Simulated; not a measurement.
# KCrO2: which magnetic order is lowest, part 2 of 2

A self-consistent run ends on one state, which hangs on the start. Several orders of KCrO2 are therefore started and their energies compared.

Plane-wave spin-polarised DFT; first run at PBE with U = 2.1 eV on Cr d; each input names its own settings.

So far, largest site moment (μB): step 2 (run 1 (ferro ++)) 2.50; step 3 (start 2: antiferro q=(0,1/2,0) +−+−) 2.45; step 4 (order 3, typed as antiferro +−) 2.50.

## 5. Start 4: antiferro q=(0,1/2,0) +−−+

Level of this step: PBE with U = 2.1 eV on Cr d; plane-wave spin-polarised DFT, collinear, default PAW files, self-consistent single point.

To compare like with like, the orbital state of the lowest run so far is carried over.

The cell is doubled to 16 atoms to hold this order.

input.yaml reads:

```yaml
crystal:
  lattice:
    - [3.0601544397, 0.0, 0.0]
    - [-3.0601544396, 5.3003429686, 0.0]
    - [0.0, 0.0, 11.86256845]
  atoms:
    - { symbol: K, position: [0.33333333, 0.333333335, 0.25] }
    - { symbol: K, position: [0.33333333, 0.833333335, 0.25] }
    - { symbol: K, position: [0.66666667, 0.166666665, 0.75] }
    - { symbol: K, position: [0.66666667, 0.666666665, 0.75] }
    - { symbol: Cr, position: [0.0, 0.0, 0.5], spin: 3.0 }
    - { symbol: Cr, position: [0.0, 0.5, 0.5], spin: -3.0 }
    - { symbol: Cr, position: [0.0, 0.0, 0.0], spin: -3.0 }
    - { symbol: Cr, position: [0.0, 0.5, 0.0], spin: 3.0 }
    - { symbol: O, position: [0.33333333, 0.333333335, 0.91480336] }
    - { symbol: O, position: [0.33333333, 0.833333335, 0.91480336] }
    - { symbol: O, position: [0.66666667, 0.166666665, 0.08519664] }
    - { symbol: O, position: [0.66666667, 0.666666665, 0.08519664] }
    - { symbol: O, position: [0.66666667, 0.166666665, 0.41480336] }
    - { symbol: O, position: [0.66666667, 0.666666665, 0.41480336] }
    - { symbol: O, position: [0.33333333, 0.333333335, 0.58519664] }
    - { symbol: O, position: [0.33333333, 0.833333335, 0.58519664] }
magnetization:
  spin_polarized: true
kpoints:
  mp_grid: { grid: [8, 4, 2] }
hamiltonian:
  xc: pbe
  hubbard:
    occupation_matrices:
      a2_more:
        matrix:
          - [0.9874, 0.0, 0.0, 0.0, 0.0]
          - [0.0, 0.6026, 0.0, 0.0, -0.316]
          - [0.0, 0.0, 0.6026, -0.316, 0.0]
          - [0.0, 0.0, -0.316, 0.7276, 0.0]
          - [0.0, -0.316, 0.0, 0.0, 0.7276]
      a2_less:
        matrix:
          - [0.0833, 0.0, 0.0, 0.0, 0.0]
          - [0.0, 0.1718, 0.0, 0.0, 0.0734]
          - [0.0, 0.0, 0.1718, 0.0734, 0.0]
          - [0.0, 0.0, 0.0734, 0.1506, 0.0]
          - [0.0, 0.0734, 0.0, 0.0, 0.1506]
      a3_more:
        matrix:
          - [0.9874, 0.0, 0.0, 0.0, 0.0]
          - [0.0, 0.6026, 0.0, 0.0, 0.316]
          - [0.0, 0.0, 0.6026, 0.316, 0.0]
          - [0.0, 0.0, 0.316, 0.7276, 0.0]
          - [0.0, 0.316, 0.0, 0.0, 0.7276]
      a3_less:
        matrix:
          - [0.0833, 0.0, 0.0, 0.0, 0.0]
          - [0.0, 0.1718, 0.0, 0.0, -0.0734]
          - [0.0, 0.0, 0.1718, -0.0734, 0.0]
          - [0.0, 0.0, -0.0734, 0.1506, 0.0]
          - [0.0, -0.0734, 0.0, 0.0, 0.1506]
    sites:
      - { site: 4, l: d, u_eff: 2.1, starting_ns: [{ spin: up, occupation_matrix: a2_more }, { spin: down, occupation_matrix: a2_less }] }
      - { site: 5, l: d, u_eff: 2.1, starting_ns: [{ spin: up, occupation_matrix: a2_less }, { spin: down, occupation_matrix: a2_more }] }
      - { site: 6, l: d, u_eff: 2.1, starting_ns: [{ spin: up, occupation_matrix: a3_less }, { spin: down, occupation_matrix: a3_more }] }
      - { site: 7, l: d, u_eff: 2.1, starting_ns: [{ spin: up, occupation_matrix: a3_more }, { spin: down, occupation_matrix: a3_less }] }
    projectors: ortho-atomic
scf:
  occupations: { method: fermi_dirac, width: 0.1 }
  lower_state_search: "off"
checkpoint:
  write: ground.run
  compress: false
  write_wavefunctions: false
  write_every: 100000
```

Command:

```
> dft run input.yaml --threads 4 --pin off --max-ram 8192MiB --backend cpu --events-out ev --progress --plain --runs-dir out
```

Numbers of over 12 decimals in the logs are rounded to 6 here.

The program printed:

```text
[...]
Crystal: 16 atoms, lattice volume = 192.409 Å³
Basis set: ecut = 420 eV, 3757 PW (Γ)
Bands: 92, of which v1, the nominal top of the filled ones, is band 70 counted from 1 (69 counted from 0)
Symmetry: 8 space group operations
[...]
k-points: 26 of 64
[...]
Starting moments: Σ|m| = 12 μB on 4 of 16 sites
[...]
Free energy (F): -24205.239957 eV
[...]
Internal energy: -24205.239955 eV  (E = F + TS)
E sigma→0 (E₀):  -24205.239956 eV
Entropy (-TS):   -0.000002 eV (-0.000 meV/atom)
Fermi energy:    11.637956 eV
[...]
--- Specified on-site occupations, and those of the state reported ---
  electrons in the specified blocks: 17.5036 specified, 17.5175 found
[...]
Occupation matrices written to <dir>
[key lines of the parts left out:]
SCF converged after 15 iterations
Magnetization: -0.0000 μB (70.0000 up, 70.0000 down)
```

It took 24 s on 4 threads of Arm Neoverse V1, shared host; peak memory 1.3 GiB; 96 s of CPU time.

The run ends antiferromagnetic, with moments up to 2.45 μB.

## 6. Run 5 (antiferro q=(0,0,1/2) +−+−)

To compare like with like, the orbital state of the lowest run so far is carried over.

This order needs a doubled cell of 16 atoms.

This run holds the same structure in another cell (b 6.120 → 3.060 Å, c 11.863 → 23.725 Å).

input.yaml reads:

```yaml
crystal:
  lattice:
    - [3.0601544397, 0.0, 0.0]
    - [-1.5300772198, 2.6501714843, 0.0]
    - [0.0, 0.0, 23.7251369]
  atoms:
    - { symbol: K, position: [0.33333333, 0.66666667, 0.125] }
    - { symbol: K, position: [0.33333333, 0.66666667, 0.625] }
    - { symbol: K, position: [0.66666667, 0.33333333, 0.375] }
    - { symbol: K, position: [0.66666667, 0.33333333, 0.875] }
    - { symbol: Cr, position: [0.0, 0.0, 0.25], spin: 3.0 }
    - { symbol: Cr, position: [0.0, 0.0, 0.75], spin: -3.0 }
    - { symbol: Cr, position: [0.0, 0.0, 0.0], spin: 3.0 }
    - { symbol: Cr, position: [0.0, 0.0, 0.5], spin: -3.0 }
    - { symbol: O, position: [0.33333333, 0.66666667, 0.45740168] }
    - { symbol: O, position: [0.33333333, 0.66666667, 0.95740168] }
    - { symbol: O, position: [0.66666667, 0.33333333, 0.04259832] }
    - { symbol: O, position: [0.66666667, 0.33333333, 0.54259832] }
    - { symbol: O, position: [0.66666667, 0.33333333, 0.20740168] }
    - { symbol: O, position: [0.66666667, 0.33333333, 0.70740168] }
    - { symbol: O, position: [0.33333333, 0.66666667, 0.29259832] }
    - { symbol: O, position: [0.33333333, 0.66666667, 0.79259832] }
magnetization:
  spin_polarized: true
kpoints:
  mp_grid: { grid: [8, 8, 1] }
hamiltonian:
  xc: pbe
  hubbard:
    occupation_matrices:
      a2_more:
        matrix:
          - [0.9874, 0.0, 0.0, 0.0, 0.0]
          - [0.0, 0.6026, 0.0, 0.0, -0.316]
          - [0.0, 0.0, 0.6026, -0.316, 0.0]
          - [0.0, 0.0, -0.316, 0.7276, 0.0]
          - [0.0, -0.316, 0.0, 0.0, 0.7276]
      a2_less:
        matrix:
          - [0.0833, 0.0, 0.0, 0.0, 0.0]
          - [0.0, 0.1718, 0.0, 0.0, 0.0734]
          - [0.0, 0.0, 0.1718, 0.0734, 0.0]
          - [0.0, 0.0, 0.0734, 0.1506, 0.0]
          - [0.0, 0.0734, 0.0, 0.0, 0.1506]
      a3_more:
        matrix:
          - [0.9874, 0.0, 0.0, 0.0, 0.0]
          - [0.0, 0.6026, 0.0, 0.0, 0.316]
          - [0.0, 0.0, 0.6026, 0.316, 0.0]
          - [0.0, 0.0, 0.316, 0.7276, 0.0]
          - [0.0, 0.316, 0.0, 0.0, 0.7276]
      a3_less:
        matrix:
          - [0.0833, 0.0, 0.0, 0.0, 0.0]
          - [0.0, 0.1718, 0.0, 0.0, -0.0734]
          - [0.0, 0.0, 0.1718, -0.0734, 0.0]
          - [0.0, 0.0, -0.0734, 0.1506, 0.0]
          - [0.0, -0.0734, 0.0, 0.0, 0.1506]
    sites:
      - { site: 4, l: d, u_eff: 2.1, starting_ns: [{ spin: up, occupation_matrix: a2_more }, { spin: down, occupation_matrix: a2_less }] }
      - { site: 5, l: d, u_eff: 2.1, starting_ns: [{ spin: up, occupation_matrix: a2_less }, { spin: down, occupation_matrix: a2_more }] }
      - { site: 6, l: d, u_eff: 2.1, starting_ns: [{ spin: up, occupation_matrix: a3_more }, { spin: down, occupation_matrix: a3_less }] }
      - { site: 7, l: d, u_eff: 2.1, starting_ns: [{ spin: up, occupation_matrix: a3_less }, { spin: down, occupation_matrix: a3_more }] }
    projectors: ortho-atomic
scf:
  occupations: { method: fermi_dirac, width: 0.1 }
  lower_state_search: "off"
checkpoint:
  write: ground.run
  compress: false
  write_wavefunctions: false
  write_every: 100000
```

The program printed:

```text
[...]
Crystal: 16 atoms, lattice volume = 192.409 Å³
Basis set: ecut = 420 eV, 3763 PW (Γ)
Bands: 92, of which v1, the nominal top of the filled ones, is band 70 counted from 1 (69 counted from 0)
Symmetry: 12 space group operations
[...]
k-points: 10 of 64 (time reversal used)
[...]
Starting moments: Σ|m| = 12 μB on 4 of 16 sites
[...]
Free energy (F): -24205.239866 eV
[...]
Internal energy: -24205.239861 eV  (E = F + TS)
E sigma→0 (E₀):  -24205.239864 eV
Entropy (-TS):   -0.000005 eV (-0.000 meV/atom)
Fermi energy:    11.745616 eV
[...]
--- Specified on-site occupations, and those of the state reported ---
  electrons in the specified blocks: 17.5036 specified, 17.5037 found
[...]
Occupation matrices written to <dir>
[key lines of the parts left out:]
SCF converged after 15 iterations
Magnetization: 0.0000 μB (70.0000 up, 70.0000 down)
```

Wall time 8.7 s (4 threads); peak memory 0.81 GiB; 33 s of CPU time.

The run ends antiferromagnetic, with moments up to 2.50 μB.

## 7. Run 6 (antiferro q=(0,1/2,1/2) +−+−)

The shells start from the occupation matrices of the lowest run so far, in the hope that the orders share one orbital state.

The cell is doubled to 16 atoms to hold this order.

This run holds the same structure in another cell (b 3.060 → 6.120 Å, c 23.725 → 12.251 Å, α 90.0 → 75.5°, β 90.0 → 97.2°).

input.yaml, the sections that differ from step 6:

```yaml
crystal:
  lattice:
    - [3.0601544397, 0.0, 0.0]
    - [-3.0601544396, 5.3003429686, 0.0]
    - [-1.5300772198, 2.6501714843, 11.86256845]
  atoms:
    - { symbol: K, position: [0.33333333, 0.208333335, 0.25] }
    - { symbol: K, position: [0.33333333, 0.708333335, 0.25] }
    - { symbol: K, position: [0.66666667, 0.791666665, 0.75] }
    - { symbol: K, position: [0.66666667, 0.291666665, 0.75] }
    - { symbol: Cr, position: [0.0, 0.75, 0.5], spin: 3.0 }
    - { symbol: Cr, position: [0.0, 0.25, 0.5], spin: -3.0 }
    - { symbol: Cr, position: [0.0, 0.0, 0.0], spin: 3.0 }
    - { symbol: Cr, position: [0.0, 0.5, 0.0], spin: -3.0 }
    - { symbol: O, position: [0.33333333, 0.875931655, 0.91480336] }
    - { symbol: O, position: [0.33333333, 0.375931655, 0.91480336] }
    - { symbol: O, position: [0.66666667, 0.124068345, 0.08519664] }
    - { symbol: O, position: [0.66666667, 0.624068345, 0.08519664] }
    - { symbol: O, position: [0.66666667, 0.959264985, 0.41480336] }
    - { symbol: O, position: [0.66666667, 0.459264985, 0.41480336] }
    - { symbol: O, position: [0.33333333, 0.040735015, 0.58519664] }
    - { symbol: O, position: [0.33333333, 0.540735015, 0.58519664] }
kpoints:
  mp_grid: { grid: [8, 8, 8] }
# magnetization, hamiltonian, scf, checkpoint: as in step 6
```

The program printed:

```text
[...]
Crystal: 16 atoms, lattice volume = 192.409 Å³
Basis set: ecut = 420 eV, 3727 PW (Γ)
Bands: 92, of which v1, the nominal top of the filled ones, is band 70 counted from 1 (69 counted from 0)
Symmetry: 4 space group operations
[...]
k-points: 95 of 512 (time reversal used)
[...]
Starting moments: Σ|m| = 12 μB on 4 of 16 sites
[...]
Free energy (F): -24205.240433 eV
[...]
Internal energy: -24205.240431 eV  (E = F + TS)
E sigma→0 (E₀):  -24205.240432 eV
Entropy (-TS):   -0.000003 eV (-0.000 meV/atom)
Fermi energy:    11.636835 eV
[...]
--- Specified on-site occupations, and those of the state reported ---
  electrons in the specified blocks: 17.5036 specified, 17.5175 found
[...]
Occupation matrices written to <dir>
[key lines of the parts left out:]
SCF converged after 14 iterations
Magnetization: -0.0000 μB (70.0000 up, 70.0000 down)
```

The job ended after 2.8 min (4 threads; peak memory 2.8 GiB).

The run ends antiferromagnetic, with moments up to 2.45 μB, 0.0785 meV an atom below the first run in free energy.

## 8. Run 7 (antiferro q=(0,1/2,0) +−+−)

The same order again, its shells started from the orbital state of the lowest run.

input.yaml, the sections that differ from step 7:

```yaml
crystal:
  lattice:
    - [3.0601544397, 0.0, 0.0]
    - [-3.0601544396, 5.3003429686, 0.0]
    - [0.0, 0.0, 11.86256845]
  atoms:
    - { symbol: K, position: [0.33333333, 0.333333335, 0.25] }
    - { symbol: K, position: [0.33333333, 0.833333335, 0.25] }
    - { symbol: K, position: [0.66666667, 0.166666665, 0.75] }
    - { symbol: K, position: [0.66666667, 0.666666665, 0.75] }
    - { symbol: Cr, position: [0.0, 0.0, 0.5], spin: 3.0 }
    - { symbol: Cr, position: [0.0, 0.5, 0.5], spin: -3.0 }
    - { symbol: Cr, position: [0.0, 0.0, 0.0], spin: 3.0 }
    - { symbol: Cr, position: [0.0, 0.5, 0.0], spin: -3.0 }
    - { symbol: O, position: [0.33333333, 0.333333335, 0.91480336] }
    - { symbol: O, position: [0.33333333, 0.833333335, 0.91480336] }
    - { symbol: O, position: [0.66666667, 0.166666665, 0.08519664] }
    - { symbol: O, position: [0.66666667, 0.666666665, 0.08519664] }
    - { symbol: O, position: [0.66666667, 0.166666665, 0.41480336] }
    - { symbol: O, position: [0.66666667, 0.666666665, 0.41480336] }
    - { symbol: O, position: [0.33333333, 0.333333335, 0.58519664] }
    - { symbol: O, position: [0.33333333, 0.833333335, 0.58519664] }
kpoints:
  mp_grid: { grid: [8, 4, 2] }
# magnetization, hamiltonian, scf, checkpoint: as in step 7
```

The program printed:

```text
[...]
Crystal: 16 atoms, lattice volume = 192.409 Å³
Basis set: ecut = 420 eV, 3757 PW (Γ)
Bands: 92, of which v1, the nominal top of the filled ones, is band 70 counted from 1 (69 counted from 0)
Symmetry: 8 space group operations
[...]
k-points: 26 of 64
[...]
Starting moments: Σ|m| = 12 μB on 4 of 16 sites
[...]
Free energy (F): -24205.239564 eV
[...]
Internal energy: -24205.239561 eV  (E = F + TS)
E sigma→0 (E₀):  -24205.239562 eV
Entropy (-TS):   -0.000003 eV (-0.000 meV/atom)
Fermi energy:    11.632902 eV
[...]
--- Specified on-site occupations, and those of the state reported ---
  electrons in the specified blocks: 17.5036 specified, 17.5176 found
[...]
Occupation matrices written to <dir>
[key lines of the parts left out:]
SCF converged after 15 iterations
Magnetization: 0.0000 μB (70.0000 up, 70.0000 down)
```

It took 25 s on 4 threads; peak memory 1.3 GiB; 95 s of CPU time.

The run ends antiferromagnetic, with moments up to 2.45 μB.

It ends on the same state as the earlier run of this order.

## 9. Order 8, typed as ferro ++

An open shell under U can end in several orbital states, so this order is run again from the occupation matrices of the lowest run so far.

input.yaml reads:

```yaml
crystal:
  lattice:
    - [3.0601544397, 0.0, 0.0]
    - [-1.5300772198, 2.6501714843, 0.0]
    - [0.0, 0.0, 11.86256845]
  atoms:
    - { symbol: K, position: [0.33333333, 0.66666667, 0.25] }
    - { symbol: K, position: [0.66666667, 0.33333333, 0.75] }
    - { symbol: Cr, position: [0.0, 0.0, 0.5], spin: 3.0 }
    - { symbol: Cr, position: [0.0, 0.0, 0.0], spin: 3.0 }
    - { symbol: O, position: [0.33333333, 0.66666667, 0.91480336] }
    - { symbol: O, position: [0.66666667, 0.33333333, 0.08519664] }
    - { symbol: O, position: [0.66666667, 0.33333333, 0.41480336] }
    - { symbol: O, position: [0.33333333, 0.66666667, 0.58519664] }
magnetization:
  spin_polarized: true
kpoints:
  mp_grid: { grid: [8, 8, 2] }
hamiltonian:
  xc: pbe
  hubbard:
    occupation_matrices:
      a2_more:
        matrix:
          - [0.9874, 0.0, 0.0, 0.0, 0.0]
          - [0.0, 0.6026, 0.0, 0.0, -0.316]
          - [0.0, 0.0, 0.6026, -0.316, 0.0]
          - [0.0, 0.0, -0.316, 0.7276, 0.0]
          - [0.0, -0.316, 0.0, 0.0, 0.7276]
      a2_less:
        matrix:
          - [0.0833, 0.0, 0.0, 0.0, 0.0]
          - [0.0, 0.1718, 0.0, 0.0, 0.0734]
          - [0.0, 0.0, 0.1718, 0.0734, 0.0]
          - [0.0, 0.0, 0.0734, 0.1506, 0.0]
          - [0.0, 0.0734, 0.0, 0.0, 0.1506]
      a3_more:
        matrix:
          - [0.9874, 0.0, 0.0, 0.0, 0.0]
          - [0.0, 0.6026, 0.0, 0.0, 0.316]
          - [0.0, 0.0, 0.6026, 0.316, 0.0]
          - [0.0, 0.0, 0.316, 0.7276, 0.0]
          - [0.0, 0.316, 0.0, 0.0, 0.7276]
      a3_less:
        matrix:
          - [0.0833, 0.0, 0.0, 0.0, 0.0]
          - [0.0, 0.1718, 0.0, 0.0, -0.0734]
          - [0.0, 0.0, 0.1718, -0.0734, 0.0]
          - [0.0, 0.0, -0.0734, 0.1506, 0.0]
          - [0.0, -0.0734, 0.0, 0.0, 0.1506]
    sites:
      - { site: 2, l: d, u_eff: 2.1, starting_ns: [{ spin: up, occupation_matrix: a2_more }, { spin: down, occupation_matrix: a2_less }] }
      - { site: 3, l: d, u_eff: 2.1, starting_ns: [{ spin: up, occupation_matrix: a3_more }, { spin: down, occupation_matrix: a3_less }] }
    projectors: ortho-atomic
scf:
  occupations: { method: fermi_dirac, width: 0.1 }
  lower_state_search: "off"
checkpoint:
  write: ground.run
  compress: false
  write_wavefunctions: false
  write_every: 100000
```

The program printed:

```text
[...]
Crystal: 8 atoms, lattice volume = 96.205 Å³
Basis set: ecut = 420 eV, 1863 PW (Γ)
Bands: 46, of which v1, the nominal top of the filled ones, is band 35 counted from 1 (34 counted from 0)
Symmetry: 24 space group operations
[...]
k-points: 20 of 128
[...]
Starting moments: Σ|m| = 6 μB on 2 of 8 sites
[...]
Free energy (F): -12102.619589 eV
[...]
Internal energy: -12102.619586 eV  (E = F + TS)
E sigma→0 (E₀):  -12102.619587 eV
Entropy (-TS):   -0.000003 eV (-0.000 meV/atom)
Fermi energy:    11.740840 eV
[...]
--- Specified on-site occupations, and those of the state reported ---
  electrons in the specified blocks: 8.7518 specified, 8.7518 found
[...]
Occupation matrices written to <dir>
[key lines of the parts left out:]
SCF converged after 14 iterations
Magnetization: 6.0000 μB (38.0000 up, 32.0000 down)
```

The job ended after 5 s (4 threads; peak memory 0.51 GiB).

The run ends ferromagnetic, with moments up to 2.50 μB.

It ends on the same state as the earlier run of this order.

## 10. Ranking

Lowest of the starts tried; no proof of the ground state. Ranking, by row:

| typed order | final state | order kept | energy over the lowest (meV an atom) | energy (meV a magnetic atom) | largest moment (μB) | net moment (μB a cell) | atoms |
| --- | --- | --- | --- | --- | --- | --- | --- |
| antiferro +- | antiferromagnetic | yes | 0 | 0 | 2.495 | 0 | 8 |
| antiferro q=(0,1/2,1/2) +-+- | antiferromagnetic | yes | 0.008 | 0.031 | 2.45 | 0 | 16 |
| antiferro q=(0,1/2,0) +--+ | antiferromagnetic | yes | 0.037 | 0.15 | 2.45 | 0 | 16 |
| antiferro q=(0,0,1/2) +-+- | antiferromagnetic | yes | 0.043 | 0.173 | 2.495 | 0 | 16 |
| antiferro q=(0,1/2,0) +-+- | antiferromagnetic | yes | 0.062 | 0.248 | 2.45 | 0 | 16 |
| ferro ++ | ferromagnetic | yes | 0.086 | 0.345 | 2.495 | 6 | 8 |

## 11. Outcome

```yaml
lowest_state_found: antiferromagnetic (typed antiferro +−)
largest_site_moment_in_that_state: 2.50 μB
net_moment_a_cell_in_that_state: 0 μB
next_state: antiferromagnetic, 0.0308 meV a magnetic atom higher
```

Of the runs that finished, the antiferromagnetic state from the start «antiferro +−» lies lowest, with moments up to 2.50 μB, 0.031 meV a magnetic atom below the next, another antiferromagnetic state. The two lowest states lie so close that the mesh, the functional or spin–orbit coupling could swap them. The moments on Cr change by no more than 2 % between the orders, so they keep their size.

What this leaves open: The k meshes of the cells are not all equivalent, which blurs small differences. Only 6 distinct collinear end states were compared; further patterns, canted and longer-period orders are not in the ranking. The cell is a computed entry of a database, at its computed volume; whether it is the phase that this substance takes at low temperature was not checked, so the results belong to this structure alone. The program's own search for lower states was off in the run that this rests on.

[Logs and program files are shortened in this print: banners, set-up blocks, solver, clock and traceback lines can be left out without a mark of their own.]

[Logs are printed without paths, hosts, clocks, repeated set-up lines and the standing remarks that a program may print on its own settings, such as how far it seeks lower states.]

[Hosts, paths, dates, database ids (printed as entryN), source tags and the programs' standing remarks are cut or masked in the printed files.]

[Where a cell is said to come from a database of computed structures, the database is the Materials Project.]
